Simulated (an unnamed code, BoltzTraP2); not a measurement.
**Strain and the band edges of NaI**

Aim: how do the band edges of NaI move and split under small strains? The cell was relaxed beforehand at this level; its volume lies 18.5 % under that of the starting entry.

Main program and level: unnamed code; DFT LDA, scalar-relativistic, plane waves, PAW.

### Step 1. The structure

It takes space group I4_1/amd (No. 141, tetragonal). The conventional cell has a = 4.301 Å, b = 4.301 Å, c = 14.455 Å, α = 90.00°, β = 90.00°, γ = 90.00°. Na has 4 I at 3.04 Å nearest. Nearest to I lie 4 Na at 3.04 Å. Farther neighbours and most contacts between anions are not listed.

Coordinates:

```cif
data_structure
_symmetry_space_group_name_H-M 'P 1'
_symmetry_Int_Tables_number 1
_cell_length_a 7.8413
_cell_length_b 7.8413
_cell_length_c 7.8413
_cell_angle_alpha 148.163
_cell_angle_beta 148.163
_cell_angle_gamma 45.644
_cell_volume 133.71
loop_
_atom_site_label
_atom_site_type_symbol
_atom_site_fract_x
_atom_site_fract_y
_atom_site_fract_z
_atom_site_occupancy
Na1 Na 0.25000 0.75000 0.50000 1
Na2 Na 0.50000 0.50000 0.00000 1
I3 I 0.75000 0.25000 0.50000 1
I4 I 0.00000 0.00000 0.00000 1
```

### Step 2. Tight relaxation

The runs that follow take small differences, which need a base closer to rest than an ordinary relaxation gives.

Contents of input.yaml:

```yaml
crystal:
  lattice:
    - [-2.1506117062, 2.1506117062, 7.2274055274]
    - [2.1506117062, -2.1506117062, 7.2274055274]
    - [2.1506117062, 2.1506117062, -7.2274055274]
  atoms:
    - { symbol: Na, position: [0.25, 0.75, 0.5] }
    - { symbol: Na, position: [0.5, 0.5, 0.0] }
    - { symbol: I, position: [0.75, 0.25, 0.5] }
    - { symbol: I, position: [0.0, 0.0, 0.0] }
kpoints:
  mp_grid: { grid: [10, 10, 10] }
hamiltonian:
  xc: lda
scf:
  occupations: { method: fixed }
output:
  forces: true
  stress: true
  eigenvalues: true
relax:
  adjacent_minimum: "off"
  f_tol: 0.001
  max_steps: 60
  cell: { stress_tol: 0.01 }
```

Run with:

```sh
> dft run input.yaml --threads 2 --pin off --max-ram 5120MiB --backend cpu --events-out ev --progress --plain --runs-dir out
```

Numbers of over 12 decimals in the logs are rounded to 6 here.

The program printed:

```text
[...]
cell:  # Å, volume = 133.7108 Å³
    - [-2.1506117062, 2.1506117062, 7.2274055274]
    - [2.1506117062, -2.1506117062, 7.2274055274]
    - [2.1506117062, 2.1506117062, -7.2274055274]
  atoms:
    - { symbol: Na, position: [0.250000, 0.750000, 0.500000] }
    - { symbol: Na, position: [0.500000, 0.500000, 0.0] }
    - { symbol: I, position: [0.750000, 0.250000, 0.500000] }
    - { symbol: I, position: [0.0, 0.0, 0.0] }
[key lines of the parts left out:]
SCF converged after 6 iterations
Free energy (F): -17649.441546 eV
Fermi energy:    3.558100 eV
P = ⅓ Tr σ = 0.0047 GPa (0.047 kbar)
```

Elapsed: 11 s, on 2 threads of Intel Xeon 6975P-C (Granite Rapids), shared host; peak memory 0.65 GiB; 22 s of CPU time.

Little changed from the start: no atom moved by 0.005 Å and no cell edge by 0.1 %.

This step gave:

```
free energy                         : -17649.4415 eV
pressure                            : 0.004686 GPa
energy per atom                     : -4412.3604 eV
volume per atom                     : 33.43 Å³
VBM k                               : 0, 0, 0.1
CBM k                               : 0, 0, 0
gap on the ground-state mesh        : 2.498 eV
direct gap on the ground-state mesh : 2.524 eV
```

### Step 3. Curvature at the band edges

Central differences along 13 directions give the curvature at each extremum. Two step lengths are used, which the caption names.

input.yaml, the sections that differ from step 2:

```yaml
scf:
  occupations: { method: gaussian, width: 0.01 }
  n_extra_bands: 10
output:
  eigenvalues: true
  eigenstates:
    kpoints:
      - [0.0, 0.0, 0.0]
      - [-0.002738244, 0.002738244, 0.002738244]
      - [0.002738244, -0.002738244, 0.002738244]
      - [0.009202219, 0.009202219, -0.009202219]
      - [0.0, 0.0, 0.003872462]
      - [-0.003872462, 0.003872462, 0.0]
      - [0.00457072, 0.008443182, -0.00457072]
      - [-0.008443182, -0.00457072, 0.008443182]
      [... 98 more points cut here ...]
checkpoint:
  read: start.run
  write: ck
  compress: false
  write_wavefunctions: false
  write_every: 100000
# crystal, kpoints, hamiltonian: as in step 2
# relax: removed
```

The program printed:

```text
[...]
Crystal: 4 atoms, lattice volume = 133.711 Å³
Basis set: ecut = 420 eV, 2585 PW (Γ), FFT grids on a1+a3, a2+a3, a3
Bands: 36, of which v1, the nominal top of the filled ones, is band 26 counted from 1 (25 counted from 0)
Symmetry: 16 space group operations
[...]
k-points: 102 of 1000
[...]
--- Band table (eV; the first three rows and the last of 102) ---
  k-point 0: bands = [... 22 lower, 2.6774, 2.7449, 2.7449, 3.5320, 6.0563, 7.9661, 8.7301, 9.2430, ... 6 higher]
  k-point 1: bands = [... 22 lower, 2.4418, 2.4561, 2.5638, 3.5581, 6.6156, 8.4572, 8.9535, 9.6356, ... 6 higher]
  k-point 2: bands = [... 22 lower, 1.9875, 2.0019, 2.1946, 3.5422, 7.7287, 9.0085, 9.2028, 10.3298, ... 6 higher]
  k-point 101: bands = [... 22 lower, 2.4607, 2.4607, 2.9978, 2.9978, 7.2581, 7.2581, 9.2562, 9.2562, ... 6 higher]
[key lines of the parts left out:]
SCF converged after 3 iterations
Free energy (F): -17649.441546 eV
Fermi energy:    4.807202 eV
```

Wall time 9.3 s (2 threads); peak memory 0.64 GiB.

This step gave:

- gap: 2.494 eV
- least direct gap at the extrema: 2.524 eV

Principal masses from central differences at 0.008 and 0.03 1/Å; none where several bands meet, where no mass tensor could be fitted or where the gap at the point is too small for a parabola. Band extrema:

```csv
band,point,k1,k2,k3,valleys in the zone,degeneracy,E - E_VBM (eV),direct gap there (eV),m1 (m_e),m2 (m_e),m3 (m_e),DOS mass of one valley (m_e),conductivity mass (m_e),non-parabolicity (1/eV)
conduction,Γ,0,0,0,1,1,2.494,2.524,0.254,0.254,0.267,0.258,0.258,-
valence,Γ-X 0.27,0,0,0.1343,4,1,0,3.418,0.349,2.76,3.82,1.54,0.861,-
```

The refined gap is 2.494 eV, 4 meV under the value on the ground-state mesh, which misses an extremum. Spin–orbit coupling is left out, and with these heavy atoms it can move the edges and change the masses.

### Step 4. Strained cell: uniform, +0.5 %

Uniform scaling of the cell gives the volume potentials and the stiffness against it.

The cell differs from the one that the last finished run ended in (a 7.841 → 7.880 Å, b 7.841 → 7.880 Å, c 7.841 → 7.880 Å).

Contents of input.yaml:

```yaml
crystal:
  lattice:
    - [-2.1613647647, 2.1613647647, 7.263542555]
    - [2.1613647647, -2.1613647647, 7.263542555]
    - [2.1613647647, 2.1613647647, -7.263542555]
  atoms:
    - { symbol: Na, position: [0.25, 0.75, 0.5] }
    - { symbol: Na, position: [0.5, 0.5, 0.0] }
    - { symbol: I, position: [0.75, 0.25, 0.5] }
    - { symbol: I, position: [0.0, 0.0, 0.0] }
kpoints:
  mp_grid: { grid: [8, 8, 8] }
hamiltonian:
  xc: lda
scf:
  occupations: { method: gaussian, width: 0.01 }
  n_extra_bands: 7
output:
  forces: true
  stress: true
  eigenvalues: true
  eigenstates:
    kpoints:
      - [0.0, 0.0, 0.0]
      - [-0.134310515, 0.134310515, 0.0]
      - [0.0, 0.0, -0.134310515]
  write_potential: true
  volumetric_format: npy
```

The program printed:

```text
[...]
Crystal: 4 atoms, lattice volume = 135.726 Å³
Basis set: ecut = 420 eV, 2673 PW (Γ), FFT grids on a1−a2, a2, a1+a3
Bands: 33, of which v1, the nominal top of the filled ones, is band 26 counted from 1 (25 counted from 0)
Symmetry: 16 space group operations
[...]
k-points: 59 of 512
[...]
k-point 0: bands = [... 22 lower, 2.5457, 2.6116, 2.6116, 3.3878, 5.8889, 7.7920, 8.6000, 9.1167, ... 3 higher]
  k-point 1: bands = [... 22 lower, 2.2097, 2.2301, 2.3510, 3.4161, 6.6993, 8.5121, 8.8700, 9.7002, ... 3 higher]
  k-point 2: bands = [... 22 lower, 1.6625, 1.6746, 1.9488, 3.3521, 7.9714, 8.6413, 8.7305, 9.7872, ... 3 higher]
  k-point 58: bands = [... 22 lower, 2.3347, 2.3347, 2.8570, 2.8570, 7.0829, 7.0829, 9.1205, 9.1205, ... 3 higher]
[key lines of the parts left out:]
SCF converged after 6 iterations
Free energy (F): -17649.439895 eV
Fermi energy:    4.652533 eV
P = ⅓ Tr σ = -0.2594 GPa (-2.594 kbar)
```

Elapsed: 4.3 s, on 2 threads; peak memory 0.55 GiB; 8.2 s of CPU time.

From the run's Fermi level; bands 1 to 26 are filled. Levels at the listed points:

| k1 | k2 | k3 | band 24 (eV) | band 25 (eV) | band 26 (eV) | band 27 (eV) | band 28 (eV) | band 29 (eV) |
| --- | --- | --- | --- | --- | --- | --- | --- | --- |
| 0 | 0 | 0 | -2.041 | -2.041 | -1.265 | 1.236 | 3.139 | 3.947 |
| -0.1343 | 0.1343 | 0 | -2.463 | -2.335 | -1.236 | 2.149 | 3.952 | 4.233 |
| 0 | 0 | -0.1343 | -2.463 | -2.335 | -1.236 | 2.149 | 3.952 | 4.233 |

The pressure is -0.26 GPa.

The run ends at a pressure of -0.26 GPa.

### Step 5. Strained cell: uniform, -0.5 %

The same strain reversed: the difference of the two runs gives the linear term.

The cell differs from the one that the last finished run ended in (a 7.880 → 7.802 Å, b 7.880 → 7.802 Å, c 7.880 → 7.802 Å).

Edit input.yaml of step 4 so:

```diff
@@ -2,5 +2,5 @@
   lattice:
-    - [-2.1613647647, 2.1613647647, 7.263542555]
-    - [2.1613647647, -2.1613647647, 7.263542555]
-    - [2.1613647647, 2.1613647647, -7.263542555]
+    - [-2.1398586477, 2.1398586477, 7.1912684998]
+    - [2.1398586477, -2.1398586477, 7.1912684998]
+    - [2.1398586477, 2.1398586477, -7.1912684998]
   atoms:
```

The program printed:

```text
[...]
Crystal: 4 atoms, lattice volume = 131.715 Å³
Basis set: ecut = 420 eV, 2529 PW (Γ), FFT grids on a1−a2, a2, a1+a3
Bands: 33, of which v1, the nominal top of the filled ones, is band 26 counted from 1 (25 counted from 0)
Symmetry: 16 space group operations
[...]
k-points: 59 of 512
[...]
k-point 0: bands = [... 22 lower, 2.8122, 2.8813, 2.8813, 3.6795, 6.2278, 8.1436, 8.8624, 9.3718, ... 3 higher]
  k-point 1: bands = [... 22 lower, 2.4589, 2.4769, 2.6047, 3.7118, 7.0588, 8.8822, 9.1745, 9.9847, ... 3 higher]
  k-point 2: bands = [... 22 lower, 1.8812, 1.8978, 2.1772, 3.6449, 8.3404, 8.9539, 9.0487, 10.1015, ... 3 higher]
  k-point 58: bands = [... 22 lower, 2.5896, 2.5896, 3.1419, 3.1419, 7.4366, 7.4366, 9.3955, 9.3955, ... 3 higher]
[key lines of the parts left out:]
SCF converged after 6 iterations
Free energy (F): -17649.439702 eV
Fermi energy:    4.969811 eV
P = ⅓ Tr σ = 0.2899 GPa (2.899 kbar)
```

Run time: 3.9 s. Hardware: 2 threads; peak memory 0.55 GiB; 7.5 s of CPU time.

From the run's Fermi level; bands 1 to 26 are filled. Levels at the listed points:

```
     k1      k2       k3  band 24 (eV)  band 25 (eV)  band 26 (eV)  band 27 (eV)  band 28 (eV)  band 29 (eV)
      0       0        0        -2.088        -2.088         -1.29         1.258         3.174         3.893
-0.1343  0.1343        0        -2.535        -2.401        -1.258         2.193         4.006         4.224
      0       0  -0.1343        -2.535        -2.401        -1.258         2.193         4.006         4.224
```

The pressure is 0.29 GPa.

The run ends at a pressure of 0.29 GPa.

### Step 6. Strained cell: along x, +0.5 %

A stretch along x gives the potentials and stresses for that axis.

The cell differs from the one that the last finished run ended in (a 7.802 → 7.844 Å, b 7.802 → 7.844 Å, c 7.802 → 7.844 Å).

input.yaml, the sections that differ from step 5:

```yaml
crystal:
  lattice:
    - [-2.1613647647, 2.1506117062, 7.2274055274]
    - [2.1613647647, -2.1506117062, 7.2274055274]
    - [2.1613647647, 2.1506117062, -7.2274055274]
  atoms:
    - { symbol: Na, position: [0.25, 0.75, 0.5] }
    - { symbol: Na, position: [0.5, 0.5, 0.0] }
    - { symbol: I, position: [0.75, 0.25, 0.5] }
    - { symbol: I, position: [0.0, 0.0, 0.0] }
relax:
  adjacent_minimum: "off"
  f_tol: 0.002
  max_steps: 30
# kpoints, hamiltonian, scf, output: as in step 5
```

The program printed:

```text
[...]
--- Relaxed structure (4 steps of the walk, 3 accepted, 0 SCFs on fresh bases) ---
  F+E_penalty+E_count = -17649.44115152 eV   max|allowed force component| = 5.273e-5 eV/Å
  atoms:
    - { symbol: Na, position: [0.251110, 0.751110, 0.500000] }
    - { symbol: Na, position: [0.498890, 0.498890, 0] }
    - { symbol: I, position: [0.750259, 0.250259, 0.5] }
    - { symbol: I, position: [-0.000259117, -0.000259117, 0] }
[key lines of the parts left out:]
SCF converged after 5 iterations
Free energy (F): -17649.441152 eV
Fermi energy:    4.758958 eV
P = ⅓ Tr σ = -0.1142 GPa (-1.142 kbar)
```

Elapsed: 22 s, on 2 threads; peak memory 0.65 GiB; 43 s of CPU time.

Step by step:

| step | energy less that of the first step (eV) | largest force component (eV/Å) |
| --- | --- | --- |
| 1 | 0.0000 | 0.0045 |
| 2 | 0.0017 | 0.0522 |
| 3 | -0.0001 | 0.0045 |
| 4 | -0.0001 | 0.0001 |

Relaxation step 2 was tried and not accepted.

Forces are held to the 8 operations that the run works with; a distortion that breaks them can't arise in this run.

The atoms that moved most (Å):

```csv
atom,dx,dy,dz,length
Na1,0.000,0.000,0.016,0.016
Na2,0.000,0.000,-0.016,0.016
```

Final coordinates:

```
Na I
1.0
    -2.16136    2.15061    7.22741
     2.16136   -2.15061    7.22741
     2.16136    2.15061   -7.22741
Na I
2 2
Cartesian
  2.1614 0.0000 3.6297
  0.0000 0.0000 7.2114
  0.0000 2.1506 3.6174
  0.0000 0.0000 -0.0037
```

From the run's Fermi level; bands 1 to 26 are filled. Levels at the listed points:

```csv
k1,k2,k3,band 24 (eV),band 25 (eV),band 26 (eV),band 27 (eV),band 28 (eV),band 29 (eV)
0,0,0,-2.072,-2.046,-1.266,1.237,3.143,3.923
-0.1343,0.1343,0,-2.48,-2.357,-1.236,2.157,3.96,4.224
0,0,-0.1343,-2.48,-2.357,-1.236,2.157,3.96,4.224
```

### Step 7. Strained cell: along x, -0.5 %

The same strain reversed: the difference of the two runs gives the linear term.

The cell differs from the one that the last finished run ended in (α 148.0 → 148.3°, γ 45.7 → 45.5°; other edges change by under 0.2 %).

Edit input.yaml of step 6 so:

```diff
@@ -2,5 +2,5 @@
   lattice:
-    - [-2.1613647647, 2.1506117062, 7.2274055274]
-    - [2.1613647647, -2.1506117062, 7.2274055274]
-    - [2.1613647647, 2.1506117062, -7.2274055274]
+    - [-2.1398586477, 2.1506117062, 7.2274055274]
+    - [2.1398586477, -2.1506117062, 7.2274055274]
+    - [2.1398586477, 2.1506117062, -7.2274055274]
   atoms:
```

The program printed:

```text
[...]
Crystal: 4 atoms, lattice volume = 133.042 Å³
Basis set: ecut = 420 eV, 2565 PW (Γ), FFT grids on a1−a2, a2, a2+a3
Bands: 33, of which v1, the nominal top of the filled ones, is band 26 counted from 1 (25 counted from 0)
Symmetry: 8 space group operations
[...]
k-points: 95 of 512
[...]
--- Relaxed structure (4 steps of the walk, 3 accepted, 0 SCFs on fresh bases) ---
  F+E_penalty+E_count = -17649.44107571 eV   max|allowed force component| = 4.503e-4 eV/Å
  atoms:
    - { symbol: Na, position: [0.248858, 0.748858, 0.500000] }
    - { symbol: Na, position: [0.501142, 0.501142, 0] }
    - { symbol: I, position: [0.749741, 0.249741, 0.5] }
    - { symbol: I, position: [0.000258769, 0.000258769, 0] }
[key lines of the parts left out:]
SCF converged after 5 iterations
Free energy (F): -17649.441076 eV
Fermi energy:    4.860081 eV
P = ⅓ Tr σ = 0.1281 GPa (1.281 kbar)
```

It took 21 s on 2 threads; peak memory 0.65 GiB.

Relaxation path:

```csv
step,energy less that of the first step (eV),largest force component (eV/Å)
1,0.0000,0.0044
2,0.0017,0.0532
3,-0.0001,0.0041
4,-0.0001,0.0004
```

Relaxation step 2 was tried and not accepted.

The run keeps the 8 symmetry operations that it works with, so distortions that break them were not tested.

The atoms that moved most (Å):

```csv
atom,dx,dy,dz,length
Na1,0.000,0.000,-0.017,0.017
Na2,0.000,0.000,0.017,0.017
```

The relaxed structure:

```cif
data_structure
_symmetry_space_group_name_H-M 'P 1'
_symmetry_Int_Tables_number 1
_cell_length_a 7.8383
_cell_length_b 7.8383
_cell_length_c 7.8383
_cell_angle_alpha 148.314
_cell_angle_beta 148.151
_cell_angle_gamma 45.542
_cell_volume 133.04
loop_
_atom_site_label
_atom_site_type_symbol
_atom_site_fract_x
_atom_site_fract_y
_atom_site_fract_z
_atom_site_occupancy
Na1 Na 0.24886 0.74886 0.50000 1
Na2 Na 0.50114 0.50114 0.00000 1
I3 I 0.74974 0.24974 0.50000 1
I4 I 0.00026 0.00026 0.00000 1
```

From the run's Fermi level; bands 1 to 26 are filled. Levels at the listed points:

```csv
k1,k2,k3,band 24 (eV),band 25 (eV),band 26 (eV),band 27 (eV),band 28 (eV),band 29 (eV)
0,0,0,-2.083,-2.056,-1.289,1.258,3.169,3.919
-0.1343,0.1343,0,-2.499,-2.377,-1.257,2.185,3.997,4.234
0,0,-0.1343,-2.499,-2.377,-1.257,2.185,3.997,4.234
```

From the first step to the last the energy fell by 0.000 eV, and the largest move was 0.017 Å (Na1 and 1 other atom alike).

### Step 8. Strained cell: along z, +0.5 %

A stretch along z gives the potentials and stresses for that axis.

The cell differs from the one that the last finished run ended in (a 7.838 → 7.875 Å, b 7.838 → 7.875 Å, c 7.838 → 7.875 Å).

input.yaml, the sections that differ from step 7:

```yaml
crystal:
  lattice:
    - [-2.1506117062, 2.1506117062, 7.263542555]
    - [2.1506117062, -2.1506117062, 7.263542555]
    - [2.1506117062, 2.1506117062, -7.263542555]
  atoms:
    - { symbol: Na, position: [0.25, 0.75, 0.5] }
    - { symbol: Na, position: [0.5, 0.5, 0.0] }
    - { symbol: I, position: [0.75, 0.25, 0.5] }
    - { symbol: I, position: [0.0, 0.0, 0.0] }
# kpoints, hamiltonian, scf, output: as in step 7
# relax: removed
```

The program printed:

```text
[...]
Crystal: 4 atoms, lattice volume = 134.379 Å³
Basis set: ecut = 420 eV, 2617 PW (Γ), FFT grids on a1−a2, a2, a1+a3
Bands: 33, of which v1, the nominal top of the filled ones, is band 26 counted from 1 (25 counted from 0)
Symmetry: 16 space group operations
[...]
k-points: 59 of 512
[...]
k-point 0: bands = [... 22 lower, 2.6361, 2.7011, 2.7011, 3.4649, 6.0091, 7.9173, 8.6959, 9.1965, ... 3 higher]
  k-point 1: bands = [... 22 lower, 2.2905, 2.3124, 2.4325, 3.4950, 6.8263, 8.6480, 8.9791, 9.7946, ... 3 higher]
  k-point 2: bands = [... 22 lower, 1.7328, 1.7412, 2.0160, 3.4327, 8.1002, 8.7605, 8.8305, 9.8882, ... 3 higher]
  k-point 58: bands = [... 22 lower, 2.4250, 2.4250, 2.9465, 2.9465, 7.2084, 7.2084, 9.2077, 9.2077, ... 3 higher]
[key lines of the parts left out:]
SCF converged after 6 iterations
Free energy (F): -17649.441390 eV
Fermi energy:    4.752104 eV
P = ⅓ Tr σ = -0.0265 GPa (-0.265 kbar)
```

The job ended after 4 s (2 threads; peak memory 0.55 GiB).

(Continued in part 2 of 2.)

[Launcher and loader lines and one remark on files are left out of these logs.]

[Logs are printed without paths, hosts, clocks, repeated set-up lines and the standing remarks that a program may print on its own settings, such as how far it seeks lower states.]

[Hosts, paths, dates, database ids (printed as entryN), source tags and the programs' standing remarks are cut or masked in the printed files.]
